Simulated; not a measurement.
# The complex V_S-Al_Cd in CdS (F-43m) at charge 0

One charge state (0) of a complex in CdS (F-43m), run in a cell of 54 host atoms with 1 site emptied and Al put on another atom's site.

Method: plane-wave PAW DFT, r2SCAN; relaxation and single points of a defect supercell.

## (1) The structure

The cell holds 53 atoms: 26 Cd, 26 S and 1 Al. Cell: a = 12.471 Å, b = 12.471 Å, c = 12.471 Å, α = 60.0°, β = 60.0°, γ = 60.0°. It derives from CdS (space group F-43m). Nearest the centre at fractional (0.292, 0.625, 0.625): Al34 at 1.27 Å, Cd28 at 3.20 Å, Cd16 at 3.20 Å, Cd32 at 3.20 Å, S15 at 3.20 Å, S11 at 3.20 Å, S27 at 3.20 Å, S21 at 4.35 Å.

The host's dielectric constants go in as inputs: 6.49 for the electrons alone, 10.34 with the ions, computed on the host (DFPT, PBEsol, on the r2SCAN cell), and a cell off the functional's own equilibrium shifts the ionic part.

The cell's shortest repeat is 12.5 Å.

The run is spin-polarised, with the moment locked to 1 μB.

## (2) Relaxation, r2SCAN

Random displacements of about 0.05 Å break the site symmetry at the start, so that the relaxation can reach a distorted minimum if there is one. Forces are taken at one point at (¼, ¼, ¼). The electron count is odd, so at least one spin is unpaired; this run locks the moment at 1 μB.

The input, q0_M1.relax/input.yaml:

```yaml
crystal:
  lattice:
    - [0.0, 8.81802968, 8.81802968]
    - [8.81802968, 0.0, 8.81802968]
    - [8.81802968, 8.81802968, 0.0]
  atoms:
    - { symbol: Cd, position: [0.0, 0.0, 0.0] }
    - { symbol: S, position: [0.25, 0.25, 0.25] }
    - { symbol: Cd, position: [0.0, 0.0, 0.33333333] }
    - { symbol: S, position: [0.25, 0.25, 0.58333333] }
    - { symbol: Cd, position: [0.0, 0.0, 0.66666667] }
    - { symbol: S, position: [0.25, 0.25, 0.91666667] }
    - { symbol: Cd, position: [0.0, 0.33333333, 0.0] }
    - { symbol: S, position: [0.25, 0.58333333, 0.25] }
    - { symbol: Cd, position: [0.0, 0.33333333, 0.33333333] }
    - { symbol: Cd, position: [0.0, 0.33333333, 0.66666667] }
    - { symbol: S, position: [0.25, 0.58333333, 0.91666667] }
    - { symbol: Cd, position: [0.0, 0.66666667, 0.0] }
    - { symbol: S, position: [0.25, 0.91666667, 0.25] }
    - { symbol: Cd, position: [0.0, 0.66666667, 0.33333333] }
    - { symbol: S, position: [0.25, 0.91666667, 0.58333333] }
    - { symbol: Cd, position: [0.0, 0.66666667, 0.66666667] }
    - { symbol: S, position: [0.25, 0.91666667, 0.91666667] }
    - { symbol: Cd, position: [0.33333333, 0.0, 0.0] }
    - { symbol: S, position: [0.58333333, 0.25, 0.25] }
    - { symbol: Cd, position: [0.33333333, 0.0, 0.33333333] }
    - { symbol: S, position: [0.58333333, 0.25, 0.58333333] }
    - { symbol: Cd, position: [0.33333333, 0.0, 0.66666667] }
    - { symbol: S, position: [0.58333333, 0.25, 0.91666667] }
    - { symbol: Cd, position: [0.33333333, 0.33333333, 0.0] }
    - { symbol: S, position: [0.58333333, 0.58333333, 0.25] }
    - { symbol: Cd, position: [0.33333333, 0.33333333, 0.33333333] }
    - { symbol: S, position: [0.58333333, 0.58333333, 0.58333333] }
    - { symbol: Cd, position: [0.33333333, 0.33333333, 0.66666667] }
    - { symbol: S, position: [0.58333333, 0.58333333, 0.91666667] }
    - { symbol: Cd, position: [0.33333333, 0.66666667, 0.0] }
    - { symbol: S, position: [0.58333333, 0.91666667, 0.25] }
    - { symbol: Cd, position: [0.33333333, 0.66666667, 0.33333333] }
    - { symbol: S, position: [0.58333333, 0.91666667, 0.58333333] }
    - { symbol: Al, position: [0.33333333, 0.66666667, 0.66666667] }
    - { symbol: S, position: [0.58333333, 0.91666667, 0.91666667] }
    - { symbol: Cd, position: [0.66666667, 0.0, 0.0] }
    - { symbol: S, position: [0.91666667, 0.25, 0.25] }
    - { symbol: Cd, position: [0.66666667, 0.0, 0.33333333] }
    - { symbol: S, position: [0.91666667, 0.25, 0.58333333] }
    - { symbol: Cd, position: [0.66666667, 0.0, 0.66666667] }
    - { symbol: S, position: [0.91666667, 0.25, 0.91666667] }
    - { symbol: Cd, position: [0.66666667, 0.33333333, 0.0] }
    - { symbol: S, position: [0.91666667, 0.58333333, 0.25] }
    - { symbol: Cd, position: [0.66666667, 0.33333333, 0.33333333] }
    - { symbol: S, position: [0.91666667, 0.58333333, 0.58333333] }
    - { symbol: Cd, position: [0.66666667, 0.33333333, 0.66666667] }
    - { symbol: S, position: [0.91666667, 0.58333333, 0.91666667] }
    - { symbol: Cd, position: [0.66666667, 0.66666667, 0.0] }
    - { symbol: S, position: [0.91666667, 0.91666667, 0.25] }
    - { symbol: Cd, position: [0.66666667, 0.66666667, 0.33333333] }
    - { symbol: S, position: [0.91666667, 0.91666667, 0.58333333] }
    - { symbol: Cd, position: [0.66666667, 0.66666667, 0.66666667] }
    - { symbol: S, position: [0.91666667, 0.91666667, 0.91666667] }
  host:
    repeats: [3, 3, 3]
    atoms:
      - { symbol: Cd, position: [0.0, 0.0, 0.0] }
      - { symbol: S, position: [0.75, 0.75, 0.75] }
basis:
  ecutwfc: 500
  xc_grid: 2
hamiltonian:
  xc: r2scan
  pseudopotentials: { kind: paw, paw: { folder: soft_1 } }
kpoints:
  mp_grid: { grid: [1, 1, 1], shift: [0.25, 0.25, 0.25] }
magnetization:
  spin_polarized: true
  initial_magnetization: 1
  spin_locking: { lock_magnetization: hard }
scf:
  occupations: { method: fixed }
  max_iter: 100
output:
  forces: true
  charged_corrections:
    epsilon: 6.49
    static_epsilon: 10.34
    defect_position: [0.291667, 0.625, 0.625]
relax:
  f_tol: 0.02
  max_steps: 80
  random_displacement: { amplitude: 0.05, seed: 8422 }
checkpoint:
  write: "../q0_M1.relax.run"
  compress: false
  write_wavefunctions: true
  write_every: 100000
```

Launch:

```bash
> dft run input.yaml --threads 32 --pin off --max-ram 56524MiB --backend cuda --events-out ev --progress --plain --runs-dir out --max-vram 78GiB
```

What it wrote:

```text
Warning: This run holds its total moment fixed (magnetization.spin_locking.lock_magnetization: hard) and mixes its density by anderson or broyden (scf.mixing.algorithm, typed or taken by auto). Slabs  [...]
Engine: dft, aarch64-unknown-linux-gnu
[...]
Pseudopotential: Cd, paw, valence charge 20, recommended cutoff 500 eV (meta_gga), soft_1/Cd.paw
Pseudopotential: S, paw, valence charge 6, recommended cutoff 500 eV (meta_gga), soft_1/S.paw
Pseudopotential: Al, paw, valence charge 3, recommended cutoff 500 eV (meta_gga), soft_1/Al.paw
Functional definition: r2SCAN
[...]
Crystal: 53 atoms, lattice volume = 1371.338 Å³
Basis set: ecut = 500 eV, 34717 PW (Γ), exchange–correlation on 192×192×192 points (8 copies of the dense FFT grid, shifted against one another)
[...]
SCF iter   1: F=—  HF=-239103.150626 eV  |F-HF|=—  |Δ(HF+E_count)|=         —  Δρ=1.60e-2 (↑1.50e-2 ↓1.60e-2)  dr2=1.10e1  dr2_τ=1.06e-1  dr2_m=1.54e-2  M=1.000 μB ∫|m|=1.000 μB  β_m=1.20  ethr=1.63e- [...]
[...]
spin=Collinear: Resta preconditioning applied to the charge; magnetization (m = ρ↑ − ρ↓) channel mixes plain (no charge-response kernel on spin).
SCF iter   2: F=—  HF=-239102.836238 eV  |F-HF|=—  |Δ(HF+E_count)|=   3.14e-1  Δρ=1.07e-2 (↑1.07e-2 ↓1.06e-2)  dr2=5.31e0  dr2_τ=8.28e-2  dr2_m=1.37e-3  M=1.000 μB ∫|m|=1.045 μB  β_m=1.20  ethr=1.62e- [...]
[...]
SCF 1 converged in 12 iterations: F = -239103.344413 eV  dr2 = 1.08e-6
[...]
SCF 2 converged in 8 iterations: F = -239104.207302 eV  dr2 = 2.20e-5
[...]
SCF 7 converged in 10 iterations: F = -239104.810750 eV  dr2 = 4.06e-8
[...]
SCF 9 converged in 2 iterations: F = -239104.812237 eV  dr2 = 1.28e-8
[...]
--- Relaxed structure (8 steps of the walk, 8 accepted, 0 SCFs on fresh bases) ---
[...]
```

Elapsed: 14 s, on 1 × NVIDIA GB200 with 32 threads of Arm Neoverse V2, shared host; peak memory 3.2 GiB.

The steps of the relaxation:

| step | energy less that of the first step (eV) | largest force component (eV/Å) |
| --- | --- | --- |
| 1 | 0.0000 | 1.1496 |
| 2 | -0.8629 | 0.5048 |
| 3 | -1.1699 | 0.2600 |
| 4 | -1.3624 | 0.2247 |
| 5 | -1.4430 | 0.1789 |
| 6 | -1.4627 | 0.0557 |
| 7 | -1.4663 | 0.0398 |
| 8 | -1.4678 | 0.0054 |

The atoms that moved most (Å, from the sites as typed, ahead of the random displacement, the mean shift of all atoms taken out):

| atom | dx | dy | dz | length |
| --- | --- | --- | --- | --- |
| Cd28 | 0.254 | -0.440 | 0.253 | 0.568 |
| Cd32 | 0.254 | 0.254 | -0.439 | 0.567 |
| Cd16 | -0.440 | 0.251 | 0.250 | 0.565 |
| S27 | 0.180 | -0.066 | -0.066 | 0.203 |
| S15 | -0.066 | 0.180 | -0.066 | 0.203 |
| S11 | -0.066 | -0.067 | 0.179 | 0.202 |
| S21 | 0.102 | -0.119 | -0.060 | 0.168 |
| S51 | -0.119 | 0.101 | -0.060 | 0.167 |

The largest force component ends at 0.0054 eV/Å, within the tolerance of 0.02 eV/Å. The energy fell by 1.47 eV, counted from the randomly displaced start.

The atoms nearest to the centre after the run:

```
atom  distance (Å)
Al34         1.428
Cd16         2.774
Cd32         2.780
Cd28         2.780
 S11         3.068
 S15         3.069
 S27         3.080
 S51         4.205
 S47         4.206
  S6         4.214
 S13         4.214
 S21         4.222
 S25         4.222
```

## (3) Single point

The relaxed structure is kept and the sampling changed to a 2×2×2 shifted mesh. This run also reports how far each state near the gap is spread, and the spin density at the nuclei.

The sampling is now a 2×2×2 shifted mesh.

The input, q0_M1.point/input.yaml:

```yaml
crystal:
  checkpoint: "../q0_M1.relax.run"
  host: checkpoint
basis:
  ecutwfc: 500
  xc_grid: 2
hamiltonian:
  xc: r2scan
  pseudopotentials: { kind: paw, paw: { folder: soft_1 } }
kpoints:
  mp_grid: { grid: [2, 2, 2], shift: [0.5, 0.5, 0.5] }
magnetization:
  spin_polarized: true
  initial_magnetization: 1
  spin_locking: { lock_magnetization: hard }
scf:
  occupations: { method: fermi_dirac, width: 0.01 }
  max_iter: 100
output:
  forces: true
  eigenvalues: true
  charged_corrections:
    epsilon: 6.49
    static_epsilon: 10.34
    defect_position: [0.291667, 0.625, 0.625]
  eigenstates: { localisation: true }
  populations: true
  efg: {}
checkpoint:
  read: "../q0_M1.relax.run"
  write: "../q0_M1.point.run"
  compress: false
  write_wavefunctions: false
  write_every: 100000
```

What it wrote:

```text
[...]
crystal.checkpoint: the structure is that of <dir>, a `relax` run, at its step 8: its result, under r2scan at a charge of 0 e; 53 atoms read, 0 with a starting moment; crystal.structure_sha256 for thi [...]
Cd: output.efg is read without spin–orbit coupling, which moves field gradients at and beside such atoms by some per cent and up to a factor of two; PAW files take it under magnetization.noncollinear  [...]
[...]
Crystal: 53 atoms, lattice volume = 1371.338 Å³
Basis set: ecut = 500 eV, 34717 PW (Γ), exchange–correlation on 192×192×192 points (8 copies of the dense FFT grid, shifted against one another)
Bands: 408, of which v1, the nominal top of the filled ones, is band 340 counted from 1 (339 counted from 0)
[...]
k-points: 4 of 8 (time reversal used)
[...]
SCF 1 converged in 11 iterations: F = -239106.018319 eV  dr2 = 3.16e-8
[...]
SCF converged after 11 iterations
[...]
--- Löwdin populations: 53 sites ---
[...]
spilling = 0.007361 (of n_electrons = 679.000000)
[...]
```

The job ended after 11 s (1 × NVIDIA GB200 with 32 threads; peak memory 3.8 GiB).

Under r2SCAN at a 2×2×2 shifted mesh the largest force component on this structure is 0.09 eV/Å.

From eigenstates.tsv, first k-point; energies on the run's zero. The participation number counts the atoms that a state is spread over, of 53; bands count from 0.

```
spin  band  energy (eV)  occupation  participation  largest share on  share
down   333        5.550        1.00           24.4               S21   0.07
down   334        5.611        1.00           27.9                S6   0.07
down   335        5.611        1.00           27.9               S21   0.07
down   336        5.853        1.00           18.4              Cd28   0.11
down   337        5.918        1.00           27.7               S19   0.07
down   338        5.918        1.00           27.7               S41   0.07
down   339        8.121        0.00           47.9              Al34   0.04
down   340        8.922        0.00           16.6              Al34   0.20
down   341        9.081        0.00           10.7              Cd32   0.21
down   342        9.082        0.00           10.8              Cd28   0.23
down   343        9.281        0.00           41.9              Al34   0.07
  up   334        5.605        1.00           28.1                S6   0.07
  up   335        5.605        1.00           28.1               S21   0.07
  up   336        5.762        1.00           26.6              Cd28   0.08
  up   337        5.913        1.00           27.7               S19   0.07
  up   338        5.913        1.00           27.7               S41   0.07
  up   339        7.627        1.00            7.1              Al34   0.34
  up   340        8.277        0.00           42.4              Al34   0.08
  up   341        9.018        0.00           11.0              Cd32   0.22
  up   342        9.020        0.00           11.0              Cd28   0.21
  up   343        9.219        0.00           45.5              Al34   0.04
  up   344        9.402        0.00           40.4              Cd18   0.05
```

Under r2SCAN at the first k-point of a 2×2×2 shifted mesh, the highest filled state is spin up, spread over 7 of 53 atoms, and the lowest empty one, 0.49 eV above it, is spin down, spread over 48 of 53 atoms.

The largest moments in the atoms' spheres: Al34 0.15, S27 0.03, S15 0.03, S11 0.03, S45 0.02, S4 0.02 μB.

Contact couplings A = (2/3) μ0 ge μB gN μN ρs / (2S h), for each element's most abundant magnetic isotope:

| atom | isotope | distance from the centre (Å) | contact spin density (e/Å³) | A (MHz) |
| --- | --- | --- | --- | --- |
| Al34 | 27Al | 1.43 | 5.84 | 1009.1 |
| Cd16 | 111Cd | 2.77 | 2.21 | -311.6 |
| Cd28 | 111Cd | 2.78 | 2.17 | -306.2 |
| Cd32 | 111Cd | 2.78 | 2.15 | -302.7 |
| Cd22 | 111Cd | 5.34 | 1.98 | -279.3 |
| Cd52 | 111Cd | 5.35 | 1.98 | -279.2 |
| Cd30 | 111Cd | 5.34 | 1.98 | -279.1 |
| S27 | 33S | 3.08 | 1.00 | 51.0 |
| S15 | 33S | 3.07 | 1.00 | 50.9 |
| S11 | 33S | 3.07 | 1.00 | 50.9 |

From the caveats of place-levels on the r2SCAN run of this state at a 2×2×2 shifted mesh, each cut to its opening words:

- charge 0 (1 μB): its sublattices stand up to 0.0179 Å off the host's, which by the two runs' forces adds about -0.03 eV to its energy against the host's, and moves the band [...]
- charge 0 (1 μB): its displacements don't fall off away from the defect: farther atoms stand 0.052 Å off the host's places
- charge 0 (1 μB): flagged: stability check not made

## (4) What came out

```yaml
charge: 0
total_moment: 1.00 μB, locked in the input
energy_gained_in_the_first_finished_relaxation_of_this_state_as_set_up: 1.47 eV, from the randomly displaced start
largest_displacement_from_the_ideal_sites: 0.57 Å
atoms_nearest_to_the_centre: Al 1.43, Cd 2.77, Cd 2.78, Cd 2.78, S 3.07, S 3.07, S 3.08 Å
highest_filled_state_at_the_first_k_point: spin up, spread over 7 of 53 atoms
lowest_empty_state_at_the_first_k_point: 0.49 eV above it, spin down, spread over 48 of 53 atoms
largest_contact_hyperfine_coupling: 1009 MHz (27Al, Al34)
```

In words: At charge 0 the cell relaxes by 1.47 eV from its start (a figure that depends in part on that start) in its first finished relaxation; after the last one (r2SCAN) atoms stand up to 0.57 Å from the ideal sites; at the first k-point the highest filled state is spread over 7 of 53 atoms and the lowest empty one lies 0.49 eV above it. place-levels (r2SCAN) holds charge 0 at 1 μB, and puts (+1/0) at 1.75 eV (no change of the lowest state) and (0/−1) at 1.72 eV (no change of the lowest state) above the valence top, with a gap of 1.54 eV. The energy fell by 1.468 eV from the randomly displaced start; against the sites as typed, Cd28 ends farthest off, by 0.57 Å, once the mean shift is taken out. Limits: r2SCAN makes the gap too small and tends to spread out bound carriers; spin–orbit coupling, which can matter with heavy atoms, is left out.

[Logs are printed without paths, hosts, clocks, repeated set-up lines and the standing remarks that a program may print on its own settings, such as how far it seeks lower states.]

[Hosts, paths, dates, database ids (printed as entryN), source tags and the programs' standing remarks are cut or masked in the printed files.]

[A defect's name tells the site on which it was built; relaxed atoms can leave that site.]

[For some hosts the program warned that the k-mesh of the response run may be too coarse for force constants and the static dielectric constant; such warnings are not shown here.]
